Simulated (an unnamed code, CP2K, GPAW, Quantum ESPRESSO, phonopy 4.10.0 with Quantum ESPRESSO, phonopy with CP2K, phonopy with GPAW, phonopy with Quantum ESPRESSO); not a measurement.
# HfO2 (P4_2/nmc): zone-centre modes from displaced atoms

Is this structure of HfO2 (P4_2/nmc) stable at the zone centre, and do the programs agree?

Main program and level: Quantum ESPRESSO 7.5; DFT LDA, plane waves, GBRV ultrasoft pseudopotentials (first level).

## Step 1: Set-up

The structure is tetragonal, space group P4_2/nmc (No. 137). Conventional cell: a = 3.558 Å, b = 3.558 Å, c = 5.172 Å, α = 90.00°, β = 90.00°, γ = 90.00°. Nearest to Hf lie 8 O at 2.05 to 2.37 Å. Nearest to O lie 4 Hf at 2.05 to 2.37 Å. Farther neighbours and most contacts between anions are not listed.

## Step 2: A probe with smearing

A cheap run with smearing and empty bands tells whether the crystal has a gap, which sets the smearing width and the k meshes later on.

This step: DFT LDA, scalar-relativistic, plane waves, PAW; PAW set soft_1 (unnamed code).

input.yaml

```yaml
crystal:
  lattice:
    - [3.55801933, 0.0, 0.0]
    - [0.0, 3.55801933, 0.0]
    - [0.0, 0.0, 5.17186121]
  atoms:
    - { symbol: Hf, position: [0.5, 0.5, 0.5] }
    - { symbol: Hf, position: [0.0, 0.0, 0.0] }
    - { symbol: O, position: [0.0, 0.5, 0.69720788] }
    - { symbol: O, position: [0.5, 0.0, 0.80279212] }
    - { symbol: O, position: [0.5, 0.0, 0.30279212] }
    - { symbol: O, position: [0.0, 0.5, 0.19720788] }
kpoints:
  mp_grid: { grid: [6, 6, 4] }
hamiltonian:
  xc: lda
  pseudopotentials: { kind: paw, paw: { folder: soft_1 }, xc_functional: pbe }
scf:
  occupations: { method: gaussian, width: 0.1 }
output:
  forces: true
  stress: true
  eigenvalues: true
```

Command:

```sh
> dft run input.yaml --threads 4 --pin off --max-ram 9216MiB --backend cpu --events-out ev --progress --plain --runs-dir out
```

Numbers of over 12 decimals in the logs are rounded to 6 here.

The log of the run:

```text
Engine: dft, aarch64-unknown-linux-gnu
Pseudopotentials: kind: paw
Pseudopotential: Hf, paw, valence charge 26, recommended cutoff 420 eV (normal), soft_1/Hf.paw
Pseudopotential: O, paw, valence charge 6, recommended cutoff 420 eV (normal), soft_1/O.paw
Functional definition: SPW92
  exchange = slater_x
  correlation = pw_c
Crystal: 6 atoms, lattice volume = 65.473 Å³
Basis set: ecut = 420 eV, 1277 PW (Γ)
Bands: 46, of which v1, the nominal top of the filled ones, is band 38 counted from 1 (37 counted from 0)
Symmetry: 16 space group operations
Space group: P42/nmc (ITA 137), of the structure as read, at distance tolerance 4.0e-5 Å
k-points: 30 of 144
Non-local potential: Hf, projectors of the file, l = 0: 3, l = 1: 2, l = 2: 2, l = 3: 3
Non-local potential: O, projectors of the file, l = 0: 2, l = 1: 2, l = 2: 1
PAW form: soft (Blöchl's): semilocal exchange-correlation on the pseudo side does not see the compensation charge
[...]
atom   2  Hf     0.00000000     0.00000000     0.00000000
  atom   3  O      0.00000000     0.00000000     0.02167762
  atom   4  O      0.00000000     0.00000000    -0.02167762
  atom   5  O      0.00000000     0.00000000    -0.02167762
  atom   6  O      0.00000000     0.00000000     0.02167762
  max |Σ_I F_I| component: 1.39e-17 eV/Å
--- Stress (GPa, compression-positive) ---
       -4.591826       0.000000       0.000000
        0.000000      -4.591826       0.000000
        0.000000       0.000000      -4.993940
  P = ⅓ Tr σ = -4.7259 GPa (-47.259 kbar)
--- Band table (eV; the first three rows and the last of 30) ---
  k-point 0: bands = [... 34 lower, 12.8657, 13.4565, 13.5026, 13.5026, 18.1299, 18.1770, 19.4365, 19.6469, ... 2 higher]
  k-point 1: bands = [... 34 lower, 12.6529, 12.6529, 13.5392, 13.5392, 18.3588, 18.4646, 19.3892, 19.4296, ... 2 higher]
  k-point 2: bands = [... 34 lower, 12.9444, 12.9444, 13.5742, 13.5742, 18.8374, 18.8374, 19.1466, 19.1466, ... 2 higher]
  k-point 29: bands = [... 34 lower, 12.1245, 12.1245, 13.5564, 13.5564, 19.4340, 19.4340, 19.7657, 19.7657, ... 2 higher]
[key lines of the parts left out:]
SCF converged after 10 iterations
Free energy (F): -33187.345134 eV
Fermi energy:    15.852767 eV
```

The job ended after 2.1 s (4 threads of Arm Neoverse V1, shared host; peak memory 0.39 GiB; 7.4 s of CPU time).

Numbers from this step:

```yaml
pressure: -4.726 GPa
gap_on_the_k_mesh: 4.556 eV
volume_per_atom: 10.91 Å³
```

A gap of 4.6 eV opens on this mesh, so the crystal is taken as an insulator; the start stands at -4.7 GPa.

## Step 3: Relaxing the cell, Quantum ESPRESSO LDA

A level has its own equilibrium cell, which is sought here; levels that aren't relaxed below take the first one's cell. Plane waves with GBRV ultrasoft potentials: the basis doesn't move with the atoms and converges with the cutoff.

This step: DFT LDA, plane waves, GBRV ultrasoft pseudopotentials (Quantum ESPRESSO 7.5).

relax.py

```python
import os
import numpy as np
from ase.io import read, write
from ase.calculators.espresso import Espresso, EspressoProfile
from ase.constraints import FixSymmetry
from ase.optimize import BFGS
from ase.filters import FrechetCellFilter

def calculator(label):
    return Espresso(profile=EspressoProfile(command='mpirun -n 4 pw.x -nk 4', pseudo_dir=os.path.abspath('pseudo')), directory=label,
                    pseudopotentials={'Hf': 'Hf.upf', 'O': 'O.upf'}, kpts=(6, 6, 4),
                    input_data=dict(ecutwfc=61.0, ecutrho=366.0, occupations='smearing', smearing='gaussian', degauss=0.002, conv_thr=1e-10,
                                    mixing_beta=0.7, electron_maxstep=200, tprnfor=True, tstress=True))

atoms = read('POSCAR')
atoms.set_constraint(FixSymmetry(atoms, symprec=1e-3))
atoms.calc = calculator('relax')
opt = BFGS(FrechetCellFilter(atoms), trajectory='relax.traj')
if not opt.run(fmax=0.002, steps=80):
    raise RuntimeError('relaxation not converged')
print('cell', atoms.cell.cellpar().round(4), 'volume per atom', round(atoms.get_volume() / len(atoms), 4))
```

POSCAR

```
Hf O 
 1.0000000000000000
     3.5580193300000000    0.0000000000000000    0.0000000000000000
     0.0000000000000000    3.5580193300000000    0.0000000000000000
     0.0000000000000000    0.0000000000000000    5.1718612100000003
 Hf  O  
   2   4
Direct
  0.5000000000000000  0.5000000000000000  0.5000000000000000
  0.0000000000000000  0.0000000000000000  0.0000000000000000
  0.0000000000000000  0.5000000000000000  0.6972078800000000
  0.5000000000000000  0.0000000000000000  0.8027921200000001
  0.5000000000000000  0.0000000000000000  0.3027921200000000
  0.0000000000000000  0.5000000000000000  0.1972078800000000
```

Command:

```sh
> python relax.py
```

The log of the run:

```text
[banners, grids, parts of the stress and lines that vanish by symmetry left out]
[clock times left out]
Step          Energy          fmax
BFGS:    0    -6086.181878        0.442895
BFGS:    1    -6086.188802        0.397055
BFGS:    2    -6086.214510        0.152794
BFGS:    3    -6086.215847        0.141633
[...]
BFGS:    9    -6086.227037        0.005279
BFGS:   10    -6086.227065        0.000892
cell [ 3.531   3.531   5.0802 90.     90.     90.    ] volume per atom 10.5569
```

Step by step:

```
step  energy less that of the first step (eV)  largest force (eV/Å)  volume (Å³)
   1                                   0.0000                0.0382        65.47
   2                                  -0.0069                0.0526        65.28
   3                                  -0.0326                0.1543        63.76
   4                                  -0.0340                0.1430        63.74
   5                                  -0.0440                0.0062        63.38
   6                                  -0.0443                0.0101        63.37
   7                                  -0.0445                0.0179        63.35
   8                                  -0.0448                0.0217        63.33
   9                                  -0.0451                0.0159        63.33
  10                                  -0.0452                0.0054        63.34
  11                                  -0.0452                0.0005        63.34
```

```
conventional cell, symmetrised  before  after  change
                         a (Å)   3.558  3.531  -0.8 %
                         b (Å)   3.558  3.531  -0.8 %
                         c (Å)   5.172  5.080  -1.8 %
              volume (Å³/atom)   10.91  10.56  -3.3 %
```

The atoms that moved most (Å, as changes of fractional coordinates times the final cell):

```
atom     dx     dy      dz  length
  O4  0.000  0.000  -0.047   0.047
  O3  0.000  0.000   0.047   0.047
  O5  0.000  0.000  -0.047   0.047
  O6  0.000  0.000   0.047   0.047
```

Final coordinates:

```cif
data_structure
_symmetry_space_group_name_H-M 'P 1'
_symmetry_Int_Tables_number 1
_cell_length_a 3.5310
_cell_length_b 3.5310
_cell_length_c 5.0802
_cell_angle_alpha 90.000
_cell_angle_beta 90.000
_cell_angle_gamma 90.000
_cell_volume 63.34
loop_
_atom_site_label
_atom_site_type_symbol
_atom_site_fract_x
_atom_site_fract_y
_atom_site_fract_z
_atom_site_occupancy
Hf1 Hf 0.50000 0.50000 0.50000 1
Hf2 Hf 0.00000 0.00000 0.00000 1
O3 O 0.00000 0.50000 0.70641 1
O4 O 0.50000 0.00000 0.79359 1
O5 O 0.50000 0.00000 0.29359 1
O6 O 0.00000 0.50000 0.20641 1
```

Worked out from the results:

```
volume per atom : 10.56 Å³
```

The cutoff is raised for this step, since the stress converges more slowly than the forces and a low one would shrink the cell.

## Step 4: Displaced cells, Quantum ESPRESSO LDA (own cell)

At the zone centre all cells move alike, so single atoms of the unit cell are moved, by 0.02 Å along the few directions that symmetry leaves unlike.

forces.py

```python
import os
import numpy as np
from ase.io import read, write
from ase.calculators.espresso import Espresso, EspressoProfile
from glob import glob

def calculator(label):
    return Espresso(profile=EspressoProfile(command='mpirun -n 4 pw.x -nk 4', pseudo_dir=os.path.abspath('pseudo')), directory=label,
                    pseudopotentials={'Hf': 'Hf.upf', 'O': 'O.upf'}, kpts=(6, 6, 4),
                    input_data=dict(ecutwfc=45.0, ecutrho=270.0, occupations='smearing', smearing='gaussian', degauss=0.002, conv_thr=1e-10,
                                    mixing_beta=0.7, electron_maxstep=200, tprnfor=True, tstress=False))

forces = []
for name in sorted(glob('POSCAR-*')):
    atoms = read(name, format='vasp')
    atoms.calc = calculator(name.replace('POSCAR', 'disp'))
    forces.append(atoms.get_forces())
    print(name, 'energy', round(atoms.get_potential_energy(), 6), 'eV  largest force', round(float(abs(forces[-1]).max()), 5), 'eV/A', flush=True)
np.save('forces.npy', np.array(forces))
```

POSCAR

```
Hf O 
 1.0000000000000000
     3.5310326999999995    0.0000000000000000    0.0000000000000000
     0.0000000000000000    3.5310326999999995    0.0000000000000000
     0.0000000000000000    0.0000000000000000    5.0802271000000001
 Hf  O  
   2   4
Direct
  0.5000000000000000  0.5000000000000000  0.5000000000000000
  0.0000000000000000  0.0000000000000000  0.0000000000000000
  0.0000000000000000  0.5000000000000000  0.7064135000000000
  0.5000000000000000  0.0000000000000000  0.7935865000000000
  0.5000000000000000  0.0000000000000000  0.2935865000000000
  0.0000000000000000  0.5000000000000000  0.2064135000000000
```

displace.py

```python
import phonopy
from phonopy.interface.calculator import read_crystal_structure, write_supercells_with_displacements

cell, info = read_crystal_structure('POSCAR', interface_mode='vasp')
ph = phonopy.Phonopy(cell, supercell_matrix=[1, 1, 1], primitive_matrix='P')
ph.generate_displacements(distance=0.02)
write_supercells_with_displacements('vasp', ph.supercell, ph.supercells_with_displacements)
ph.save('phonopy_disp.yaml')
print(len(ph.supercells_with_displacements), 'displaced supercells of', len(ph.supercell), 'atoms')
```

Command:

```sh
> python displace.py
> python forces.py
```

The log of the run:

```text
POSCAR-001 energy -6086.174555 eV  largest force 0.44135 eV/A
POSCAR-002 energy -6086.17465 eV  largest force 0.43614 eV/A
POSCAR-003 energy -6086.176173 eV  largest force 0.20801 eV/A
POSCAR-004 energy -6086.176106 eV  largest force 0.2129 eV/A
```

The largest force components lie between 0.21 and 0.44 eV/Å. The forces are taken at 45 Ry, well under the cutoff of the relaxation, so they carry a larger basis error.

## Step 5: From forces to phonons, Quantum ESPRESSO LDA (own cell)

Forces over shifts give the constants, symmetry fills in the rest, and the drift of the forces is removed so that the acoustic modes vanish at Γ.

phonons.py

```python
import numpy as np
import phonopy

ph = phonopy.load('phonopy_disp.yaml', produce_fc=False, is_nac=False)
f = np.load('forces.npy')
ph.forces = f - f.mean(axis=1, keepdims=True)
ph.produce_force_constants()
ph.symmetrize_force_constants()
ph.run_qpoints([[0, 0, 0]])
print('THz', np.round(ph.qpoints.frequencies[0], 3))
ph.set_irreps([0, 0, 0], degeneracy_tolerance=0.05)
ph.show_irreps()
```

Command:

```sh
> python phonons.py
```

The log of the run:

```text
THz [-0.     0.     0.     3.253  3.253  3.591  3.591  7.121  8.54   9.766
 14.047 14.047 14.176 14.176 18.4   20.424 20.478 20.478]

-------------------------------
  Irreducible representations
-------------------------------
q-point: [0. 0. 0.]
Point group: 4/mmm
Point group at q-point: 4/mmm

Original rotation matrices:

     1         2         3         4         5         6
 --------  --------  --------  --------  --------  --------
  1  0  0   0 -1  0  -1  0  0   0  1  0   1  0  0   0 -1  0
  0  1  0   1  0  0   0 -1  0  -1  0  0   0 -1  0  -1  0  0
  0  0  1   0  0  1   0  0  1   0  0  1   0  0 -1   0  0 -1

     7         8         9        10        11        12
 --------  --------  --------  --------  --------  --------
 -1  0  0   0  1  0  -1  0  0   0  1  0   1  0  0   0 -1  0
  0  1  0   1  0  0   0 -1  0  -1  0  0   0  1  0   1  0  0
  0  0 -1   0  0 -1   0  0 -1   0  0 -1   0  0 -1   0  0 -1

    13        14        15        16
 --------  --------  --------  --------
 -1  0  0   0  1  0   1  0  0   0 -1  0
  0  1  0   1  0  0   0 -1  0  -1  0  0
  0  0  1   0  0  1   0  0  1   0  0  1

Transformation matrix:

 1.000  0.000  0.000
 0.000  1.000  0.000
 0.000  0.000  1.000

Rotation matrices after transformation matrix:

     E        C4        C2        C4        C2'      C2''
 --------  --------  --------  --------  --------  --------
  1  0  0   0 -1  0  -1  0  0   0  1  0   1  0  0   0 -1  0
  0  1  0   1  0  0   0 -1  0  -1  0  0   0 -1  0  -1  0  0
  0  0  1   0  0  1   0  0  1   0  0  1   0  0 -1   0  0 -1

    C2'      C2''        i        S4        sgh       S4
 --------  --------  --------  --------  --------  --------
 -1  0  0   0  1  0  -1  0  0   0  1  0   1  0  0   0 -1  0
  0  1  0   1  0  0   0 -1  0  -1  0  0   0  1  0   1  0  0
  0  0 -1   0  0 -1   0  0 -1   0  0 -1   0  0 -1   0  0 -1

    sgv       sgd       sgv       sgd
 --------  --------  --------  --------
 -1  0  0   0  1  0   1  0  0   0 -1  0
  0  1  0   1  0  0   0 -1  0  -1  0  0
  0  0  1   0  0  1   0  0  1   0  0  1

Character table:

  1 (  -0.000): Not found. Try adjusting tolerance value in IRREPS.
    ( 3,   0.0) ( 1,   0.0) ( 1, 180.0) ( 1,   0.0) ( 1, 180.0) ( 1, 180.0)
    ( 1, 180.0) ( 1, 180.0) ( 3, 180.0) ( 1, 180.0) ( 1,   0.0) ( 1, 180.0)
    ( 1,   0.0) ( 1,   0.0) ( 1,   0.0) ( 1,   0.0)

  4 (   3.253): Eg
    ( 2,   0.0) ( 0,   0.0) ( 2, 180.0) ( 0,   0.0) ( 0,   0.0) ( 0,   0.0)
    ( 0,   0.0) ( 0,   0.0) ( 2,   0.0) ( 0,   0.0) ( 2, 180.0) ( 0,   0.0)
    ( 0,   0.0) ( 0,   0.0) ( 0,   0.0) ( 0,   0.0)

  6 (   3.591): Eu
    ( 2,   0.0) ( 0,   0.0) ( 2, 180.0) ( 0,   0.0) ( 0,   0.0) ( 0,   0.0)
    ( 0,   0.0) ( 0,   0.0) ( 2, 180.0) ( 0,   0.0) ( 2,   0.0) ( 0,   0.0)
    ( 0,   0.0) ( 0,   0.0) ( 0,   0.0) ( 0,   0.0)

  8 (   7.121): B1g
    ( 1,   0.0) ( 1, 180.0) ( 1,   0.0) ( 1, 180.0) ( 1,   0.0) ( 1, 180.0)
    ( 1,   0.0) ( 1, 180.0) ( 1,   0.0) ( 1, 180.0) ( 1,   0.0) ( 1, 180.0)
    ( 1,   0.0) ( 1, 180.0) ( 1,   0.0) ( 1, 180.0)

  9 (   8.540): A1g
    ( 1,   0.0) ( 1,   0.0) ( 1,   0.0) ( 1,   0.0) ( 1,   0.0) ( 1,   0.0)
    ( 1,   0.0) ( 1,   0.0) ( 1,   0.0) ( 1,   0.0) ( 1,   0.0) ( 1,   0.0)
    ( 1,   0.0) ( 1,   0.0) ( 1,   0.0) ( 1,   0.0)

 10 (   9.766): A2u
    ( 1,   0.0) ( 1,   0.0) ( 1,   0.0) ( 1,   0.0) ( 1, 180.0) ( 1, 180.0)
    ( 1, 180.0) ( 1, 180.0) ( 1, 180.0) ( 1, 180.0) ( 1, 180.0) ( 1, 180.0)
    ( 1,   0.0) ( 1,   0.0) ( 1,   0.0) ( 1,   0.0)

 11 (  14.047): Eu
    ( 2,   0.0) ( 0,   0.0) ( 2, 180.0) ( 0,   0.0) ( 0,   0.0) ( 0,   0.0)
    ( 0,   0.0) ( 0,   0.0) ( 2, 180.0) ( 0,   0.0) ( 2,   0.0) ( 0,   0.0)
    ( 0,   0.0) ( 0,   0.0) ( 0,   0.0) ( 0,   0.0)

 13 (  14.176): Eg
    ( 2,   0.0) ( 0,   0.0) ( 2, 180.0) ( 0,   0.0) ( 0,   0.0) ( 0,   0.0)
    ( 0,   0.0) ( 0,   0.0) ( 2,   0.0) ( 0,   0.0) ( 2, 180.0) ( 0,   0.0)
    ( 0,   0.0) ( 0,   0.0) ( 0,   0.0) ( 0,   0.0)

 15 (  18.400): B1g
    ( 1,   0.0) ( 1, 180.0) ( 1,   0.0) ( 1, 180.0) ( 1,   0.0) ( 1, 180.0)
    ( 1,   0.0) ( 1, 180.0) ( 1,   0.0) ( 1, 180.0) ( 1,   0.0) ( 1, 180.0)
    ( 1,   0.0) ( 1, 180.0) ( 1,   0.0) ( 1, 180.0)

 16 (  20.424): B2u
    ( 1,   0.0) ( 1, 180.0) ( 1,   0.0) ( 1, 180.0) ( 1, 180.0) ( 1,   0.0)
    ( 1, 180.0) ( 1,   0.0) ( 1, 180.0) ( 1,   0.0) ( 1, 180.0) ( 1,   0.0)
    ( 1,   0.0) ( 1, 180.0) ( 1,   0.0) ( 1, 180.0)

 17 (  20.478): Eg
    ( 2,   0.0) ( 0,   0.0) ( 2, 180.0) ( 0,   0.0) ( 0,   0.0) ( 0,   0.0)
    ( 0,   0.0) ( 0,   0.0) ( 2,   0.0) ( 0,   0.0) ( 2, 180.0) ( 0,   0.0)
    ( 0,   0.0) ( 0,   0.0) ( 0,   0.0) ( 0,   0.0)
```

Numbers from this step:

```
highest optical zone-centre mode (no LO-TO term) : 683.1 cm⁻¹
lowest optical zone-centre mode                  : 108.5 cm⁻¹
```

No LO-TO term; unit eigenvectors of the mass-weighted matrix. The modes at Γ (shares of kinetic energy by element, %):

```
mode  frequency (cm⁻¹)  Hf %  O %
   1               0.0    85   15
   2               0.0    85   15
   3               0.0    85   15
   4             108.5    99    1
   5             108.5    99    1
   6             119.8     9   91
   7             119.8     9   91
   8             237.5    97    3
   9             284.9     0  100
  10             325.8    15   85
  11             468.6     6   94
  12             468.6     6   94
  13             472.9     0  100
  14             472.9     0  100
  15             613.8     3   97
  16             681.3     0  100
  17             683.1     1   99
  18             683.1     1   99
```

Displacements in mode 5 (108.5 cm⁻¹), the largest set to 1:
```
Hf1 -0.13  1.00  0.00
Hf2  0.13 -1.00  0.00
O3  -0.04  0.22  0.00
O4   0.04 -0.22  0.00
O5  -0.03  0.33  0.00
O6   0.03 -0.33  0.00
```

Displacements in mode 10 (325.8 cm⁻¹), the largest set to 1:
```
Hf1  0.00  0.00 -0.18
Hf2  0.00  0.00 -0.18
O3   0.00  0.00  1.00
O4   0.00  0.00  1.00
O5   0.00  0.00  1.00
O6   0.00  0.00  1.00
```

The lowest optical mode at Γ lies at 109 cm⁻¹.

[end of part 1 of 3]

[Host names and launcher messages were left out of these logs when they were recorded.]

[Logs are printed without paths, hosts, clocks, repeated set-up lines and the standing remarks that a program may print on its own settings, such as how far it seeks lower states.]

[Hosts, paths, dates, database ids (printed as entryN), source tags and the programs' standing remarks are cut or masked in the printed files.]
